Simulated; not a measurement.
## Supercells of glassy nearly rigid ZrO2 at 1800 K (384 atoms): plane waves and support functions

Wanted: cost and convergence against size for glassy nearly rigid ZrO2 at 1800 K (384 atoms).

Method: Kohn-Sham DFT, PBE, PAW (set soft_1), plane waves.

### Step 1. Set-up

The cell holds 384 atoms: 128 Zr and 256 O. Cell: a = 17.215 Å, b = 17.215 Å, c = 17.215 Å, α = 90.0°, β = 90.0°, γ = 90.0°. 384 atoms (128 Zr, 256 O) placed at random at 5.13 g/cm³, melted at 5000 K for 10 ps at fixed volume with the Morse and Coulomb pair potential with partial charges (Pedone, Malavasi, Menziani, Cormack and Segre, J. Phys. Chem. B 110, 11780 (2006)). Snapshot at the end of a hold of 10 ps at 1800 K and fixed volume.

Limits known from the start: The network of bonds at the start is that of the classical potential that made the cell, and needn't be the one that DFT or experiment would give.

### Step 2. Plane waves, typed cell on a dense mesh

The typed cell on a k-mesh is the yardstick: it samples like Γ on the cell repeated as often as the mesh has points along each axis. Its own convergence isn't tested.

Input file input.yaml:

```yaml
crystal:
  lattice:
    - [17.2146, 0.0, 0.0]
    - [0.0, 17.2146, 0.0]
    - [0.0, 0.0, 17.2146]
  atoms:
    - { symbol: Zr, position: [0.65459, 0.85948, 0.79573] }
    - { symbol: Zr, position: [0.30698, 0.24727, 0.8631] }
    - { symbol: Zr, position: [0.38559, 0.00862, 0.21888] }
    - { symbol: Zr, position: [0.19686, 0.86214, 0.90852] }
    - { symbol: Zr, position: [0.95178, 0.75289, 0.01396] }
    - { symbol: Zr, position: [0.52436, 0.41918, 0.31935] }
    - { symbol: Zr, position: [0.44917, 0.32647, 0.70036] }
    - { symbol: Zr, position: [0.13694, 0.63954, 0.98891] }
    - { symbol: Zr, position: [0.3313, 0.45777, 0.29765] }
    - { symbol: Zr, position: [0.49826, 0.00892, 0.50524] }
    - { symbol: Zr, position: [0.97361, 0.05872, 0.53415] }
    - { symbol: Zr, position: [0.15386, 0.0692, 0.9181] }
    - { symbol: Zr, position: [0.75213, 0.15579, 0.1562] }
    - { symbol: Zr, position: [0.62379, 0.5882, 0.61661] }
    - { symbol: Zr, position: [0.91902, 0.63576, 0.85733] }
    - { symbol: Zr, position: [0.05483, 0.77129, 0.83107] }
    - { symbol: Zr, position: [0.45153, 0.55819, 0.73541] }
    - { symbol: Zr, position: [0.2639, 0.82685, 0.71636] }
    - { symbol: Zr, position: [0.06276, 0.5401, 0.57929] }
    - { symbol: Zr, position: [0.15836, 0.02704, 0.67897] }
    - { symbol: Zr, position: [0.05571, 0.35714, 0.33252] }
    - { symbol: Zr, position: [0.54761, 0.0532, 0.85909] }
    - { symbol: Zr, position: [0.30289, 0.67094, 0.83317] }
    - { symbol: Zr, position: [0.67365, 0.98795, 0.01244] }
    - { symbol: Zr, position: [0.90177, 0.28824, 0.70891] }
    - { symbol: Zr, position: [0.47665, 0.77914, 0.47153] }
    - { symbol: Zr, position: [0.48012, 0.24109, 0.9082] }
    - { symbol: Zr, position: [0.59287, 0.10898, 0.30889] }
    - { symbol: Zr, position: [0.2437, 0.2842, 0.38255] }
    - { symbol: Zr, position: [0.6891, 0.37549, 0.98297] }
    - { symbol: Zr, position: [0.64205, 0.74531, 0.3418] }
    - { symbol: Zr, position: [0.89526, 0.70478, 0.64435] }
    [... 346 atom lines left out ...]
    - { symbol: O, position: [0.68594, 0.59891, 0.5093] }
    - { symbol: O, position: [0.46789, 0.97347, 0.6143] }
    - { symbol: O, position: [0.92241, 0.4212, 0.38023] }
    - { symbol: O, position: [0.75424, 0.43484, 0.06717] }
    - { symbol: O, position: [0.06719, 0.18057, 0.13772] }
    - { symbol: O, position: [0.57058, 0.90758, 0.05018] }
kpoints:
  mp_grid: { grid: [2, 2, 2] }
hamiltonian:
  xc: pbe
  pseudopotentials: { kind: paw, paw: { folder: soft_1 } }
scf:
  occupations: { method: fermi_dirac, width: 0.155 }
output:
  forces: true
  stress: true
  populations: true
  dos:
    method: { smearing: { sigma: 0.15 } }
    de: 0.1
    projected: { site_lists: { O: [O], Zr: [Zr] } }
  eigenvalues: true
```

Command:

```bash
$ dft run input.yaml --threads 32 --pin off --max-ram 143360MiB --backend cuda --events-out ev --progress --plain --runs-dir out
```

Numbers of over 12 decimals in the logs are rounded to 6 here.

Output:

```text
band count auto-derived: 1966 (N_el = 3072.0; filled up to band 1536; 1920 by the electrons, moments and atoms)
Engine: dft, aarch64-unknown-linux-gnu
Pseudopotentials: kind: paw
Pseudopotential: Zr, paw, valence charge 12, recommended cutoff 420 eV (normal), soft_1/Zr.paw
Pseudopotential: O, paw, valence charge 6, recommended cutoff 420 eV (normal), soft_1/O.paw
[... 5 lines on functional and potentials left out ...]
GPU FFT provider: cuFFT
GPU libraries: cuBLAS 13.8.1, cuFFT 12.4.0, cuSOLVER 12.3.2
GPU matrix products: emulated (plane waves: as basis.precision tells), large ones in fixed point in workspaces of 1.00 GiB
Crystal: 384 atoms, lattice volume = 5101.417 Å³
Basis set: ecut = 420 eV, 99873 PW (Γ), exchange–correlation on 240×240×240 points (8 copies of the dense FFT grid, shifted against one another)
Bands: 1966, of which v1, the nominal top of the filled ones, is band 1536 counted from 1 (1535 counted from 0)
Symmetry: 1 space group operations
Space group: P1 (ITA 1), of the structure as read, at distance tolerance 1.7e-4 Å
k-points: 8
[... 5 lines on functional and potentials left out ...]
Initial density: superposition of atomic densities (chi_scale 0.1, normalization cell, long waves kept (reshape's long-wave potential 0.25 eV rms))
Initial wavefunctions: pseudopotential atomic-orbital guess
GPU buffer pool allocated for 1728000 grid points (all kernels)
GPU transforms: local potential and band sums: pruned to the plane-wave sphere, on 120×120×120
Functional: x = pbe(κ = 0.804, μ = 0.219515), c = pbe(β = 0.066725)
SCF iter   1: F=—  HF=-681377.387149 eV  |F-HF|=—  |Δ(HF+E_count)|=         —  Δρ=5.49e-2  dr2=1.76e2  ethr=3.10e-3  ⟨swp⟩=5.0  Hψ=59400  notcnv=0
preconditioner: auto → Resta (q_TF=auto, 2.507 Å⁻¹)  ε∞=5.9  [insulator: Δε(μ)=1.179 eV  Ē_g=10.678 eV  σ=0.155 eV  W_gap=0.96  n_scr=1356 (ndim 8)  ℏωp=23.5 eV  f_vac=0.007  D(μ)=1.18/eV (n_scr^D=0)  ε∞_Penn≈5.9]
SCF iter   2: F=—  HF=-681356.811832 eV  |F-HF|=—  |Δ(HF+E_count)|=    2.06e1  Δρ=3.11e-2  dr2=6.00e1  ethr=3.10e-3  ⟨swp⟩=3.0  Hψ=29516  notcnv=0
SCF iter   3: F=—  HF=-681348.977142 eV  |F-HF|=—  |Δ(HF+E_count)|=    7.83e0  Δρ=5.94e-3  dr2=2.83e0  ethr=1.95e-3  ⟨swp⟩=3.2  Hψ=34495  notcnv=0
SCF iter   4: F=—  HF=-681349.559656 eV  |F-HF|=—  |Δ(HF+E_count)|=   5.83e-1  Δρ=2.30e-3  dr2=3.10e-1  ethr=9.20e-5  ⟨swp⟩=2.0  Hψ=25044  notcnv=0  defer=35
SCF iter   5: F=—  HF=-681349.784908 eV  |F-HF|=—  |Δ(HF+E_count)|=   2.25e-1  Δρ=5.94e-4  dr2=2.87e-2  ethr=1.01e-5  ⟨swp⟩=2.0  Hψ=23707  notcnv=0  defer=35
SCF iter   6: F=—  HF=-681349.812358 eV  |F-HF|=—  |Δ(HF+E_count)|=   2.74e-2  Δρ=2.81e-4  dr2=4.16e-3  ethr=9.35e-7  ⟨swp⟩=2.0  Hψ=27088  notcnv=0  defer=35
SCF iter   7: F=—  HF=-681349.807866 eV  |F-HF|=—  |Δ(HF+E_count)|=   4.49e-3  Δρ=8.58e-5  dr2=5.04e-4  ethr=1.35e-7  ⟨swp⟩=2.0  Hψ=24008  notcnv=0  defer=35
SCF iter   8: F=—  HF=-681349.808381 eV  |F-HF|=—  |Δ(HF+E_count)|=   5.16e-4  Δρ=2.60e-5  dr2=5.79e-5  ethr=1.64e-8  ⟨swp⟩=2.0  Hψ=27088  notcnv=0  defer=35
SCF iter   9: F=—  HF=-681349.813763 eV  |F-HF|=—  |Δ(HF+E_count)|=   5.38e-3  Δρ=1.26e-5  dr2=9.01e-6  ethr=1.88e-9  ⟨swp⟩=2.0  Hψ=28136  notcnv=0  defer=38
SCF iter  10: F=—  HF=-681349.813768 eV  |F-HF|=—  |Δ(HF+E_count)|=   5.07e-6  Δρ=4.40e-6  dr2=1.28e-6  ethr=2.93e-10  ⟨swp⟩=2.0  Hψ=23939  notcnv=0  defer=38
SCF iter  11: F=—  HF=-681349.813769 eV  |F-HF|=—  |Δ(HF+E_count)|=   8.30e-7  Δρ=1.49e-6  dr2=1.56e-7  ethr=4.17e-11  ⟨swp⟩=2.0  Hψ=27006  notcnv=0  defer=38
SCF iter  12: F=-681349.813769 eV  HF=-681349.813769 eV  |F-HF|=4.42e-9  |Δ(HF+E_count)|=   1.02e-7  Δρ=5.95e-7  dr2=2.19e-8  ethr=3.26e-12  ⟨swp⟩=12.2  Hψ=46911  notcnv=0
SCF 1 converged in 12 iterations: F = -681349.813769 eV  dr2 = 2.19e-8
  greatest PAW one-centre occupation: 0.998 electrons in one spin orbital (limit 2), on the Zr atom at site 121 (counted from 0), in its partial waves of l = 0
SCF converged after 12 iterations
Free energy (F): -681349.813769 eV
Harris-Foulkes:  -681349.813769 eV  (|F-HF|=4.42e-9)
Internal energy: -681349.564763 eV  (E = F + TS)
E sigma→0 (E₀):  -681349.689266 eV
Entropy (-TS):   -0.249006 eV (-0.648 meV/atom)
Fermi energy:    10.344031 eV
--- Per-component energies (eV) ---
  E_band       = -17382.312638
  E_kinetic    = 83431.175774
  E_local      = -187317.897086  (includes V_loc(G=0)·N_el)
  E_nonlocal   = 22581.234085
  E_hartree    = 66901.650351
  E_xc         = -38229.027966
  E_vxc        = -46899.493695  (∫ρ·V_xc dr)
  E_paw        = -420882.942500  (= ΣΔE_a)
  E_vpaw       = -22980.828220  (= ΣTr[D̂ρ^β])
  E_aug_tail   = 0.193233  (compensation charges beyond the density's cutoff)
  E_ewald      = -207833.950653
  E_smearing   = -0.249006  (= −TS)
  E_closure    = -0.000000  (closes the sum)
  Σ components = -681349.813769   (vs F -681349.813769, Δ=0.00e0)
--- Forces (eV/Å), atoms counted from 1 ---
[... 384 lines of forces left out ...]
  max |Σ_I F_I| component: 2.98e-5 eV/Å
--- Stress (GPa, compression-positive) ---
       -3.274599       0.834933       0.425058
        0.834933      -3.261982      -0.371841
        0.425058      -0.371841      -3.253943
  P = ⅓ Tr σ = -3.2635 GPa (-32.635 kbar)
--- Band table (eV; the first three rows and the last of 8) ---
--- Löwdin populations: 384 sites ---
  site symbol       q [e]
[... 384 lines, one an atom, left out ...]
  spilling = 0.004310 (of n_electrons = 3072.000000)
```

Run time: 35 s. Hardware: 1 × NVIDIA GB200 with 32 threads of Arm Neoverse V2, shared host; peak memory 13 GiB; 2.9 min of CPU time.

The column dr2 measures how far the density is from self-consistency, as an energy; F and HF (Harris–Foulkes) agree once it is small.

That memory is the host's. Forces of this run were stored rounded, and per-atom blocks of the log weren't kept.

The program notes that it cut back its plan to fit the GPU's memory and it cut back its work space to fit the memory limit.

The run gave:

- free energy: -681349.8138 eV
- free energy per atom: -1774.3485 eV/atom
- SCF cycles: 12
- pressure: -3.264 GPa
- r.m.s. force component: 1.222 eV/Å
- longest force: 5.382 eV/Å
- Fermi energy: 10.34 eV
- spacing of highest filled and lowest empty level: 1.064 eV
- levels partly filled by over 2 per cent: 8
- spilling of the projection: 0.00431

The r.m.s. force component of 1.2 eV/Å sets the scale for the differences below.

### Step 3. Plane waves, 384 atoms

The typed cell is solved at Γ alone, the coarsest sampling of the series.

input.yaml, the sections that differ from step 2:

```yaml
kpoints:
  mp_grid: { grid: [1, 1, 1] }
output:
  forces: true
  eigenvalues: true
# crystal, hamiltonian, scf: as in step 2
```

It took 4.2 s on 1 × NVIDIA GB200 with 32 threads; peak memory 1.6 GiB; 9.5 s of CPU time.

That memory is the host's; the program planned up to 22 GiB on the GPU.

It converged in 12 SCF cycles; the log is left out.

The energy lies 0.0275 meV/atom below the dense-mesh reference.

### Step 4. Support functions, 384 atoms

The typed cell is solved at Γ alone, now in support functions.

This step: Kohn-Sham DFT, PBE, PAW (set soft_1), localised support functions (medium).

Changes to input.yaml since step 3:

```diff
@@ -14,2 +14,5 @@
   occupations: { method: fermi_dirac, width: 0.155 }
+  eigensolver: { kind: { support_functions: { accuracy: medium } } }
+  mixing: { beta: 0.4 }
+  max_iter: 150
 output:
```

It took 10 s on 1 × NVIDIA GB200 with 32 threads; peak memory 1.8 GiB.

That memory is the host's; the program planned up to 11.5 GiB on the GPU.

The program notes that the band table was not solved further than the SCF left it and it switched symmetry off.

It converged in 15 SCF cycles; the log is left out.

The energy lies 2.88 meV/atom below the dense-mesh reference, and 2.9 meV/atom below plane waves of the same size, an offset between the two bases that leaves the sampling error alike.

### Step 5. Support functions, 3072 atoms

The repeated cell is solved at Γ in support functions.

input.yaml, the sections that differ from step 4:

```yaml
crystal:
  lattice:
    - [17.2146, 0.0, 0.0]
    - [0.0, 17.2146, 0.0]
    - [0.0, 0.0, 17.2146]
  atoms:
    [... the 384 atom lines of step 2 ...]
  supercell: [2, 2, 2]
scf:
  occupations: { method: fermi_dirac, width: 0.155 }
  eigensolver: { kind: { support_functions: { accuracy: medium } } }
  mixing: { beta: 0.2 }
  max_iter: 150
output:
  forces: true
# kpoints, hamiltonian: as in step 4
```

It took 3.7 min on 1 × NVIDIA GB200 with 32 threads; peak memory 7.8 GiB.

That memory is the host's; the program planned up to 100 GiB on the GPU.

The program repeats the typed cell 2×2×2 times, 3072 atoms in all; totals in the log are those of the whole repeated cell, and force differences are taken after averaging over the copies of each atom.

It converged in 21 SCF cycles; the log is left out.

The energy lies 2.90 meV/atom below the dense-mesh reference.

(Continued in part 2 of 2.)

[Logs are printed without paths, hosts, clocks, repeated set-up lines and the standing remarks that a program may print on its own settings, such as how far it seeks lower states.]

[Hosts, paths, dates, database ids (printed as entryN), source tags and the programs' standing remarks are cut or masked in the printed files.]
